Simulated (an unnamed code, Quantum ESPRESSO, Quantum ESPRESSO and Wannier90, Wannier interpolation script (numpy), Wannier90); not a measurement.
# Fe: intrinsic Hall effects

Wanted: a Wannier model of Fe with spin–orbit coupling, checked against the run, and its Hall response.

Main program and level: Quantum ESPRESSO and Wannier90; PBE, plane waves, spinors with spin–orbit coupling; Wannier interpolation.

**What experiment says.** Anomalous Hall conductivity: 1032 S/cm (counted along the magnetisation); bulk iron, as quoted in X. Wang, D. Vanderbilt, J. R. Yates and I. Souza, arXiv:0708.0858 (2007), Table II.

Most raw output is cut from this account.

**1. Starting point**

It takes space group Im-3m (No. 229, cubic). Conventional cell: a = 2.840 Å, b = 2.840 Å, c = 2.840 Å, α = 90.00°, β = 90.00°, γ = 90.00°. Fe has 8 Fe at 2.46 Å nearest.

The cell is taken from the Crystallography Open Database. 

**2. Self-consistent run**

Without spin–orbit coupling the anomalous Hall conductivity of a collinear magnet vanishes, so the run uses two-component states. It also sets the energy scale for the windows of the Wannier step. With the coupling on, the direction of the moments lowers the symmetry and decides which components may be finite.

Starting order: parallel moments, majority spin along (0.71, 0.71, 0.00).

Contents of scf.in:

```
&control
  calculation = 'scf', prefix = 'w', outdir = './tmp', pseudo_dir = './pseudo'
/
&system
  ibrav = 0, nat = 1, ntyp = 1
  ecutwfc = 77
  occupations = 'smearing', smearing = 'fd', degauss = 0.003675
  nbnd = 29
  noncolin = .true., lspinorb = .true.
  starting_magnetization(1) = 0.263, angle1(1) = 90.0000, angle2(1) = 45.0000
/
&electrons
  conv_thr = 1e-09, mixing_beta = 0.4, mixing_mode = 'plain', electron_maxstep = 100
/
CELL_PARAMETERS angstrom
 -1.42016333 1.42016333 1.42016333
 1.42016333 -1.42016333 1.42016333
 1.42016333 1.42016333 -1.42016333
ATOMIC_SPECIES
 Fe 1.0 Fe.upf
ATOMIC_POSITIONS crystal
 Fe 0.00000000 0.00000000 0.00000000
K_POINTS automatic
 10 10 10 0 0 0
```

The run is started by

```
OMP_NUM_THREADS=1 mpirun -n 4 pw.x -nk 4 -in scf.in > scf.out
```

It took 69 s on 4 MPI ranks of Arm Neoverse N1, shared host; 4.6 min of CPU time.

Read from the output:

| Item | Value |
| --- | --- |
| Fermi energy | 18.34 eV |
| magnetization | 1.53, 1.53, 0 μB |
| absolute magnetization | 2.33 μB |

Spin moment in the sphere by atom:

| atom | x (μB) | y (μB) | z (μB) | size |
| --- | --- | --- | --- | --- |
| Fe1 | 1.59 | 1.59 | 0.00 | 2.24 |

The run ends ferromagnetic, in the typed pattern.

**3. Reference path**

A path that lies mostly off the mesh serves as the test of the interpolation.

Contents of bands.in:

```
&control
  calculation = 'bands', prefix = 'w', outdir = './tmp', pseudo_dir = './pseudo', verbosity = 'low'
/
&system
  ibrav = 0, nat = 1, ntyp = 1
  ecutwfc = 77
  occupations = 'smearing', smearing = 'fd', degauss = 0.003675
  nbnd = 29
  noncolin = .true., lspinorb = .true.
  starting_magnetization(1) = 0.263, angle1(1) = 90.0000, angle2(1) = 45.0000
/
&electrons
  conv_thr = 1e-09, mixing_beta = 0.4, mixing_mode = 'plain', electron_maxstep = 100, diago_full_acc = .true.
/
CELL_PARAMETERS angstrom
 -1.42016333 1.42016333 1.42016333
 1.42016333 -1.42016333 1.42016333
 1.42016333 1.42016333 -1.42016333
ATOMIC_SPECIES
 Fe 1.0 Fe.upf
ATOMIC_POSITIONS crystal
 Fe 0.00000000 0.00000000 0.00000000
K_POINTS crystal_b
6
 0.00000000 0.00000000 0.00000000 10
 0.50000000 -0.50000000 0.50000000 10
 0.00000000 -0.00000000 0.50000000 10
 0.00000000 0.00000000 0.00000000 10
 0.25000000 0.25000000 0.25000000 10
 0.50000000 -0.50000000 0.50000000 10
```

The run is started by

```
OMP_NUM_THREADS=1 mpirun -n 4 pw.x -nk 4 -in bands.in > bands.out
```

It took 13 s on 4 MPI ranks.

**4. Non-self-consistent run**

This interface needs every point of a uniform mesh, without symmetry, and many empty states for the outer window.

Contents of nscf.in:

```
&control
  calculation = 'nscf', prefix = 'w', outdir = './tmp', pseudo_dir = './pseudo', verbosity = 'low'
/
&system
  ibrav = 0, nat = 1, ntyp = 1
  ecutwfc = 77
  occupations = 'smearing', smearing = 'fd', degauss = 0.003675
  nbnd = 46
  noncolin = .true., lspinorb = .true.
  starting_magnetization(1) = 0.263, angle1(1) = 90.0000, angle2(1) = 45.0000
  nosym = .true., noinv = .true.
/
&electrons
  conv_thr = 1e-09, mixing_beta = 0.4, mixing_mode = 'plain', electron_maxstep = 100, diago_full_acc = .true.
/
CELL_PARAMETERS angstrom
 -1.42016333 1.42016333 1.42016333
 1.42016333 -1.42016333 1.42016333
 1.42016333 1.42016333 -1.42016333
ATOMIC_SPECIES
 Fe 1.0 Fe.upf
ATOMIC_POSITIONS crystal
 Fe 0.00000000 0.00000000 0.00000000
K_POINTS crystal
343
 0.0000000000 0.0000000000 0.0000000000 0.00291545
 0.0000000000 0.0000000000 0.1428571429 0.00291545
 0.0000000000 0.0000000000 0.2857142857 0.00291545
 ... (the rest of the uniform mesh)
```

The run is started by

```
OMP_NUM_THREADS=1 mpirun -n 4 pw.x -nk 4 -in nscf.in > nscf.out
```

Elapsed: 1.9 min, on 4 MPI ranks; 7.6 min of CPU time.

**5. Overlaps, projections and spin matrices**

Overlaps between neighbouring points give spreads and the position operator; the spin matrices serve the spin current.

Contents of pw2wan.in:

```
&inputpp
  outdir = './tmp', prefix = 'w', seedname = 'w'
  write_mmn = .true., write_amn = .true., write_spn = .true., spn_formatted = .true., write_uHu = .true.
/
```

The run is started by

```
OMP_NUM_THREADS=1 mpirun -n 4 pw2wannier90.x -in pw2wan.in > pw2wannier90.out
```

Run time: 2.2 min. Hardware: 4 MPI ranks.

**6. Subspace and localisation**

Wannier90 first disentangles the subspace, then fixes the gauge.

Contents of w.win:

```
num_wann = 18
num_bands = 38
exclude_bands = 1-8
dis_win_max = 70.02
dis_froz_max = 21.34
dis_num_iter = 200
dis_conv_tol = 1e-7
dis_mix_ratio = 0.8
num_iter = 200
conv_tol = 1e-6
conv_window = 4
num_print_cycles = 50
guiding_centres = true
spinors = true
spn_formatted = true
write_u_matrices = true
begin projections
f=0.000000,0.000000,0.000000:s;p;d
end projections
begin unit_cell_cart
ang
 -1.42016333 1.42016333 1.42016333
 1.42016333 -1.42016333 1.42016333
 1.42016333 1.42016333 -1.42016333
end unit_cell_cart
begin atoms_frac
Fe 0.00000000 0.00000000 0.00000000
end atoms_frac
mp_grid = 7 7 7
begin kpoints
 0.0000000000 0.0000000000 0.0000000000
 0.0000000000 0.0000000000 0.1428571429
 0.0000000000 0.0000000000 0.2857142857
 ... (the rest of the uniform mesh)
end kpoints
```

The run is started by

```
OMP_NUM_THREADS=1 mpirun -n 4 wannier90.x w > wannier90.out
```

Read from the output:

- gauge-invariant spread: 9.916 Å²
- diagonal spread: 4.80e-6 Å²
- off-diagonal spread: 6.215 Å²
- total spread: 16.13 Å²

**7. Check of the interpolation**

Before any sum the model is held against the path.

Contents of w.win:

```
(the same file with)
geninterp = true
```

The run is started by

```
OMP_NUM_THREADS=1 postw90.x w > geninterp.out
```

Wannier model against the run's bands. Electronic bands along the path, in eV, zero at the Fermi level; # counts the bands kept:

| point | #5 | #6 | #7 | #8 | #9 | #10 | #11 | #12 |
| --- | --- | --- | --- | --- | --- | --- | --- | --- |
| Γ | -2.29 | -1.15 | -1.14 | -0.28 | -0.25 | -0.23 | 1.85 | 1.85 |
| halfway | -1.85 | -1.14 | -0.62 | 0.06 | 0.13 | 0.21 | 1.06 | 2.80 |
| H | 0.06 | 0.09 | 0.13 | 2.43 | 2.46 | 2.50 | 10.80 | 10.83 |
| halfway | -1.88 | -1.31 | 0.05 | 0.24 | 0.84 | 2.61 | 5.85 | 6.98 |
| N | -1.06 | -0.95 | 0.35 | 0.50 | 0.51 | 1.70 | 2.11 | 2.79 |
| halfway | -1.29 | -1.13 | -1.06 | -0.92 | -0.57 | 1.10 | 1.50 | 1.94 |
| Γ | -2.29 | -1.15 | -1.14 | -0.28 | -0.25 | -0.23 | 1.85 | 1.85 |
| halfway | -1.24 | -1.21 | -1.12 | -1.09 | 0.01 | 1.79 | 1.84 | 2.13 |
| P | -1.80 | -1.80 | -0.92 | -0.92 | 2.14 | 2.14 | 9.40 | 9.41 |
| halfway | -1.78 | -1.34 | -0.59 | -0.59 | 1.80 | 1.80 | 8.82 | 8.82 |
| H | 0.06 | 0.09 | 0.13 | 2.43 | 2.46 | 2.50 | 10.80 | 10.83 |

The same for DFT:

| point | #5 | #6 | #7 | #8 | #9 | #10 | #11 | #12 |
| --- | --- | --- | --- | --- | --- | --- | --- | --- |
| Γ | -2.29 | -1.15 | -1.14 | -0.28 | -0.25 | -0.23 | 1.85 | 1.85 |
| H | 0.06 | 0.10 | 0.13 | 2.43 | 2.47 | 2.50 | 9.71 | 9.75 |
| N | -1.06 | -0.95 | 0.37 | 0.51 | 0.54 | 1.70 | 2.11 | 2.77 |
| Γ | -2.29 | -1.15 | -1.14 | -0.28 | -0.25 | -0.23 | 1.85 | 1.85 |
| P | -1.77 | -1.76 | -0.91 | -0.91 | 2.17 | 2.17 | 8.57 | 8.60 |
| H | 0.06 | 0.10 | 0.13 | 2.43 | 2.47 | 2.50 | 9.71 | 9.75 |

Read from the output:

```
miss along the path near the Fermi energy, r.m.s.  : 0.0068 eV
miss along the path near the Fermi energy, largest : 0.0381 eV
```

**8. Hall conductivity by postw90**

postw90 sums the same curvature point by point at zero temperature, here on a coarse mesh as a check of size and sign.

Contents of w.win:

```
(the same file with)
berry = true
berry_task = ahc
berry_kmesh = 35 35 35
berry_curv_adpt_kmesh = 3
berry_curv_adpt_kmesh_thresh = 100
fermi_energy_min = 17.3379
fermi_energy_max = 19.3379
fermi_energy_step = 0.1
```

The run is started by

```
OMP_NUM_THREADS=1 mpirun -n 4 postw90.x w > ahc.out
```

T = 0 K, mesh [35, 35, 35]. Anomalous Hall conductivity against shift of the Fermi energy, zero at the Fermi energy typed for the model:

| shift of the Fermi energy (eV) | yz = zx (S/cm) | xy (S/cm) |
| --- | --- | --- |
| -1.000 | -621 | -21 |
| -0.900 | 157 | 12.3 |
| -0.800 | 178 | 6.7 |
| -0.700 | 150 | 0.4 |
| -0.600 | -2.6 | 6.8 |
| -0.500 | -128 | -6.5 |
| -0.400 | -265 | -1.6 |
| -0.300 | -497 | -1.9 |
| -0.200 | -340 | 0.4 |
| -0.100 | -392 | 1.2 |
| 0.000 | -493 | -2.7 |
| 0.100 | -408 | 0 |
| 0.200 | -444 | -0.2 |
| 0.300 | -478 | 0.1 |
| 0.400 | -323 | -1.2 |
| 0.500 | -286 | 0 |
| 0.600 | -298 | 0 |
| 0.700 | -261 | 0 |
| 0.800 | -227 | -0.5 |
| 0.900 | -286 | -0.6 |
| 1.000 | -159 | -0.3 |

The scan is centred on the Fermi energy typed for the model. At zero temperature and on this coarse mesh it is a rough check: at zero shift it gives (-493, -493, -3) S/cm, and the dense sum at 300 K, made further on, gives (-561, -561, 0).

**9. Orbital magnetisation by postw90**

The orbital magnetisation comes from the same model with one more set of matrix elements.

Contents of w.win:

```
(the same file with)
berry = true
berry_task = morb
berry_kmesh = 42 42 42
fermi_energy = 18.3379
```

The run is started by

```
OMP_NUM_THREADS=1 mpirun -n 4 postw90.x w > morb.out
```

M_orb = (-0.0462, -0.0462, 0.0000) μB a cell, in postw90's sign (it counts the electron's negative charge, so orbital angular momentum parallel to the spin gives a negative number along the spin axis). The atom-centred orbital moment of the model is 0.055 μB; the modern theory also counts itinerant currents.

**10. Berry-phase sums**

Now the model is summed over the zone. Several meshes show the convergence; the finer ones use the symmetry of the state to skip equivalent points.

A script takes Wannier90's subspace and gauge as they are, with no iterations of its own, and reads the exact spin matrices. Pairs of states closer than 0.02 eV are damped in the spin and orbital sums (the key broadening serves the optics alone). Meshes are rounded to multiples of the Wannier mesh, and the results are averaged over the point group, which imposes its zeros and equalities. The key l_leaves_out drops the listed p shells from the orbital operator. Vectors are given as (σ_yz, σ_zx, σ_xy). The axis is that of the majority spin, which the programs print as a positive magnetization (up less down electrons); the magnetic moment of electrons points against their spin, so papers that count along it give the other sign.

Contents of berry.in:

```
seed = w
model = wannier90
reduce_mesh = true
fermi_energy = 18.33786
temperature = 300
threads = 4
electrons = 8
moments = 1.585 1.585 0.000
meshes = 42 42 42  84 84 84  126 126 126
outer_window = 9.77 70.02
frozen_window = 9.77 21.34
l_leaves_out = 2  # p shells of the metals
broadening = 0.2
plane = -0.5 -0.0 -0.5  1 0 0  0 0 1
plane_points = 61
node_window = 0.2
node_mesh = 14
```

The run is started by

```
python berry.py berry.in
```

Elapsed: 2.7 min, on 4 threads; peak memory 0.5 GiB.

The model follows the run's bands within 1.5 eV of the Fermi energy to 6.8 meV r.m.s. and 38 meV at worst, inside the 50 and 400 meV that were set as limits.

On the meshes from coarse to fine the Hall conductivity along the spin axis at 300 K reads -833, -887 and -794 S/cm. The last step changes it by about 12 %, so the sum is not converged.

T = 300 K, mesh [126, 126, 126]. The anomalous Hall conductivity, yz = zx by shift of the Fermi energy, zero at the neutral filling:

| shift of the Fermi energy (eV) | anomalous Hall conductivity, yz = zx (S/cm) |
| --- | --- |
| -1.50 | 493 |
| -1.40 | 165 |
| -1.35 | -112 |
| -1.25 | -332 |
| -1.20 | -331 |
| -1.10 | -190 |
| -1.00 | -596 |
| -0.95 | -636 |
| -0.85 | 202 |
| -0.75 | 242 |
| -0.70 | 293 |
| -0.60 | 121 |
| -0.55 | -11.1 |
| -0.45 | -218 |
| -0.35 | -430 |
| -0.30 | -547 |
| -0.20 | -450 |
| -0.10 | -472 |
| -0.05 | -530 |
| 0.00 | -562 |
| 0.05 | -568 |
| 0.10 | -537 |
| 0.20 | -502 |
| 0.30 | -556 |
| 0.35 | -414 |
| 0.45 | -315 |
| 0.55 | -296 |
| 0.60 | -286 |
| 0.70 | -270 |
| 0.75 | -270 |
| 0.85 | -263 |
| 0.95 | -252 |
| 1.00 | -248 |
| 1.10 | -257 |
| 1.20 | -265 |
| 1.25 | -267 |
| 1.35 | -282 |
| 1.40 | -296 |
| 1.50 | -320 |

Sign(Ω) log10(1 + |Ω|/Å²), Ω along x of the filled states over k along [1.0, 0.0, 0.0] and k along [0.0, 0.0, 1.0].

Ten even steps from '_' (-0.15) to '@' (0.49), each cell a mean:
```
----::::::::::::::::::::::::++++--::::::::::::::::::::::----
==##@@--::::::::::::::----==@@@@==--::::::::::::::::::::----
--++%%++--::::::::::--------++##**==--::::::::::::::::::----
--==++--::::::::::::::::::::::--====----::::::::::::::::::--
----====::::::::::::::::::::::::::--==--::::::::::::::::::--
------==::::::::::::::::::::::::::::------::::::::::::::::--
------==::::::::----::::::::::::::::::::----::::::::::::----
------==::::::::--------..__..::::::::::::----::::::--------
----====::::::::----==++::..____..::::::::::::--::::--------
======--::::::::::--====::::::::..::::::::::::::::::::::::--
++##==--::::::::::----==::::::::::::----::::::::::::..__++++
++++__..::::::::::::----::::::::::::==----::::::::::--==##++
--::::::::::::::::::::::::..::::::::====--::::::::::--======
--------::::--::::::::::::..____..::++==----::::::::====----
--------::::::----::::::::::::..__..--------::::::::==------
----::::::::::::----::::::::::::::::::::----::::::::==------
--::::::::::::::::------::::::::::::::::::::::::::::==------
--::::::::::::::::::--==--::::::::::::::::::::::::::====----
--::::::::::::::::::----====--::::::::::::::::::::::--++==--
----::::::::::::::::::--==**##++--------::::::::::--++%%++--
----::::::::::::::::::::--==@@@@==----::::::::::::::--@@##==
----::::::::::::::::::::::--++++::::::::::::::::::::::::----
```
Columns: k along [1.0, 0.0, 0.0] from -0.5 to 0.5; rows upwards: k along [0.0, 0.0, 1.0] from -0.5 to 0.5.

Touching points found near the Fermi energy:

| k1 | k2 | k3 | lower band of the model | E - EF (eV) | Chern number (0: line or unresolved) |
| --- | --- | --- | --- | --- | --- |
| 0.5 | -0.5 | -0.4652 | 5 | 0.031 | 0 |
| -0.2133 | -0.4728 | 0.3431 | 7 | -0.161 | 0 |
| -0.4728 | -0.2133 | 0.3431 | 7 | -0.161 | 0 |
| 0.2285 | -0.4711 | -0.3787 | 7 | -0.129 | 0 |
| -0.4711 | 0.2285 | -0.3787 | 7 | -0.129 | 0 |
| -0.4541 | 0.2275 | -0.3867 | 7 | -0.164 | 0 |
| 0.2275 | -0.4541 | -0.3867 | 7 | -0.164 | 0 |
| 0.4719 | -0.4718 | 0.4999 | 6 | 0.094 | 0 |
| 0.2113 | 0.4695 | -0.3404 | 7 | -0.17 | 0 |
| 0.4695 | 0.2113 | -0.3404 | 7 | -0.17 | 0 |
| 0.2284 | -0.4741 | -0.3772 | 7 | -0.126 | 0 |
| -0.4741 | 0.2284 | -0.3772 | 7 | -0.126 | 0 |
| -0.5 | 0.5 | 0.4652 | 5 | 0.031 | 0 |
| 0.2279 | -0.457 | -0.3854 | 7 | -0.156 | 0 |
| -0.457 | 0.2279 | -0.3854 | 7 | -0.156 | 0 |
| 0.4645 | -0.2284 | 0.3819 | 7 | -0.14 | 0 |
| -0.3375 | 0.4455 | 0.446 | 6 | -0.075 | 0 |
| 0.4455 | -0.3375 | 0.446 | 6 | -0.075 | 0 |

Lorentzian half width 0.2 eV; sound only where both levels lie in the frozen window. The interband conductivity by photon energy:

| photon energy (eV) | Re xx = Re yy (S/cm) | Re zz (S/cm) | Re yz = Re zx (S/cm) | Im yz = Im zx (S/cm) |
| --- | --- | --- | --- | --- |
| 0.000 | 2741 | 2713 | -372 | 0 |
| 0.500 | 3346 | 3337 | -252 | -134 |
| 1.000 | 4509 | 4503 | -190 | -185 |
| 1.500 | 5052 | 5052 | -112 | -192 |
| 2.000 | 5877 | 5881 | -76 | -196 |
| 2.500 | 7300 | 7304 | 1 | -225 |
| 3.000 | 8618 | 8624 | 70 | -155 |
| 3.500 | 7806 | 7802 | 88 | -100 |
| 4.000 | 4982 | 4982 | 64 | -50 |
| 4.500 | 3595 | 3595 | 42 | -46 |
| 5.000 | 3560 | 3561 | 47 | -55 |
| 5.500 | 3037 | 3037 | 59 | -43 |
| 6.000 | 2659 | 2658 | 67 | -32 |

**11. Spin Hall conductivity by postw90**

postw90 gives one component by its own formula, as a check of size and sign.

Contents of w.win:

```
(the same file with)
berry = true
berry_task = shc
shc_method = qiao
berry_kmesh = 42 42 42
shc_alpha = 1
shc_beta = 2
shc_gamma = 3
kubo_adpt_smr = false
kubo_smr_fixed_en_width = 0.02
fermi_energy_min = 17.3379
fermi_energy_max = 19.3379
fermi_energy_step = 0.1
```

The run is started by

```
OMP_NUM_THREADS=1 mpirun -n 4 postw90.x w > shc.out
```

The component asked for, z:xy, has its spin off the axis of the moments.

T = 0 K, mesh [42, 42, 42]. Spin Hall conductivity, z:xy against shift of the Fermi energy, zero at the Fermi energy typed for the model:

| shift of the Fermi energy (eV) | spin Hall conductivity, z:xy ((hbar/e) S/cm) |
| --- | --- |
| -1.000 | -46 |
| -0.900 | 320 |
| -0.800 | -1444 |
| -0.700 | -2288 |
| -0.600 | -294 |
| -0.500 | -154 |
| -0.400 | 710 |
| -0.300 | 138 |
| -0.200 | 809 |
| -0.100 | 1020 |
| 0.000 | 581 |
| 0.100 | 434 |
| 0.200 | 519 |
| 0.300 | 344 |
| 0.400 | 166 |
| 0.500 | 386 |
| 0.600 | 441 |
| 0.700 | 91.7 |
| 0.800 | 317 |
| 0.900 | 95.5 |
| 1.000 | 281 |

The scan is centred on the Fermi energy typed for the model. At zero temperature and on this coarse mesh it is a rough check: at zero shift it gives 581, and the dense sum at 300 K gave 533 for this component.

**12. What came out**

| Item | Value |
| --- | --- |
| state | ferromagnetic |
| anomalous Hall conductivity at 300 K (yz, zx, xy) | -561, -561, 0 S/cm |
| anomalous Nernst conductivity at 300 K | 0.26, 0.26, 0 A/(m K), in doubt |
| Wannier functions | 18, miss along the path 6.8 meV r.m.s. near the Fermi energy |

What this shows: At 300 K the intrinsic Hall conductivity along the spin axis is -794 S/cm (in doubt, see below). In doubt: the Hall value (not converged in the mesh) and the Nernst value (not converged in the mesh). A shift of the Fermi energy by ±0.1 eV moves the largest component between -568 and -472 S/cm. The curvature on the map reaches about 11 Å². No headline spin Hall value is taken, since the listed components don't have their spin along these moments. Only the intrinsic part is computed; wherever there are carriers, scattering adds side-jump and skew parts of either sign. The typed magnetic state was kept.

Computed beside measured (counted along the magnetisation):

| run | computed (S/cm) | measured | ratio |
| --- | --- | --- | --- |
| PBE | 794 | 1032 | 0.77 |

How well it matches: The last run gives 0.77 of the measured value, fair agreement. The cited paper computes 753 S/cm itself, close to the value here, so the miss is not peculiar to this run. The direction of the moments in the measurement isn't matched here. Measured values hold side-jump and skew-scattering parts, disorder and temperature, and differ between samples; the intrinsic part is sensitive to where the functional puts states near the Fermi energy.

[Logs and program files are shortened in this print: banners, set-up blocks, solver, clock and traceback lines can be left out without a mark of their own.]

[Logs are printed without paths, hosts, clocks, repeated set-up lines and the standing remarks that a program may print on its own settings, such as how far it seeks lower states.]

[Hosts, paths, dates, database ids (printed as entryN), source tags and the programs' standing remarks are cut or masked in the printed files.]

[Where a cell is said to come from a database of computed structures, the database is the Materials Project.]

[Lattice constants of own cells that a recipe calls measured were typed without a cited source.]

[This study's Quantum ESPRESSO runs used version 7.5.]
